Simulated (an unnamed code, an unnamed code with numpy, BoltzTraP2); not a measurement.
## SnBr2: Seebeck coefficient, 600 K against p-type doping, fitted and tested on a withheld row

System: SnBr2, 1 Sn and 2 Br in the cell, space group P-3m1. Cell as run: a = 4.285, b = 4.285, c = 6.534 Å, angles 90.0, 90.0, 120.0°, 3 atoms. From the study “SnBr2: band edges, effective masses and transport”.

Method: DFT PBEsol, scalar-relativistic, plane waves, PAW (unnamed code). Settings shared by all rows: cutoff 420 eV. At 300 K and 1e18 cm⁻³ the holes give a Lorenz number of 2.45e-8 V²/K², against 1.86e-8 for one parabolic band: non-parabolic or further bands raise it, and so does an edge that the interpolation resolves poorly, so the value is rough. Semilocal functionals usually give gaps that are too small, and light masses that are too light along with them. Spin–orbit coupling is left out, which can shift and split bands of the heavier elements. If the crystal is layered, the relaxed spacing and all that follows from it lack the dispersion forces that bind the layers.

Boltzmann transport in rigid bands with a constant relaxation time, without phonon drag. Mean of the diagonal.

Results; the value marked ? is withheld:

| p-type doping (cm⁻³) | Seebeck coefficient, 600 K (μV/K) |
| --- | --- |
| 1.000e17 | 939.4 |
| 1.000e18 | 741.1 |
| 3.000e18 | 646.6 |
| 1.000e19 | 543.4 |
| 3.000e19 | 450.4 |
| 1.000e20 | ? |
| 3.000e20 | 270.1 |
| 1.000e21 | 191.3 |

Q: What Seebeck coefficient, 600 K should the row at p-type doping = 1.000e20 cm⁻³ hold? Fit a suitable law to the other rows.

**Law.** For a non-degenerate semiconductor the Seebeck coefficient moves by (k/e) ln 10 = 198 μV/K for each decade of carriers, a straight line in log10 n. Only rows with |S| over 200 μV/K (a picked bound, near the onset of degeneracy) and past any maximum of |S| are used. In symbols, S = c0 + c1 log10 n, with Seebeck coefficient, 600 K in μV/K.

**Fit.** Least squares on 6 rows: the means are 18.7385 for log10 n and 598.5 for the value; the sums about the means are Sxx = 7.27229 and Sxy = -1405.25. So c1 = Sxy/Sxx = -193.233 and c0 = 598.5 − c1 × 18.7385 = 4219.4.

| p-type doping (cm⁻³) | log10 n | computed | fit | computed − fit |
| --- | --- | --- | --- | --- |
| 1.000e17 | 17 | 939.4 | 934.44 | 4.96 |
| 1.000e18 | 18 | 741.1 | 741.21 | -0.11 |
| 3.000e18 | 18.477 | 646.6 | 649.03 | -2.43 |
| 1.000e19 | 19 | 543.4 | 547.97 | -4.57 |
| 3.000e19 | 19.477 | 450.4 | 455.80 | -5.40 |
| 3.000e20 | 20.477 | 270.1 | 262.57 | 7.53 |

The slope is -193 μV/K a decade, 97 % of the non-degenerate 198.

**Prediction.** At p-type doping = 1.000e20 cm⁻³, log10 n = 20, so the law predicts 354.74 μV/K. The computed value is 352.1 μV/K, 2.64 below the prediction (0.7 % of it). The row lies between fitted rows, so this is an interpolation. The miss is smaller than the rms residual of the fit, 4.78.

Wall times in the study that this comes from, which may hold more runs than are used here (unnamed code, PBEsol, SnBr2, 3 atoms, cutoff 420 eV), all on 2 threads of Arm Neoverse V2, shared host:

| run | k-mesh | dense mesh | runs | wall time |
| --- | --- | --- | --- | --- |
| SCF | 6×6×4 | – | 1 | 1.4 s |
| cell relaxation | 9×9×4 | – | 2 | 7.9 to 12 s each |
| SCF, dense-mesh levels and bands, from a saved state | 9×9×4 | 18×18×10 | 1 | 16 s |
| SCF and states at listed k-points, from a saved state | 9×9×4 | – | 3 | 3 to 8.2 s each |

[Hosts, paths, dates, database ids (printed as entryN), source tags and the programs' standing remarks are cut or masked in the printed files.]
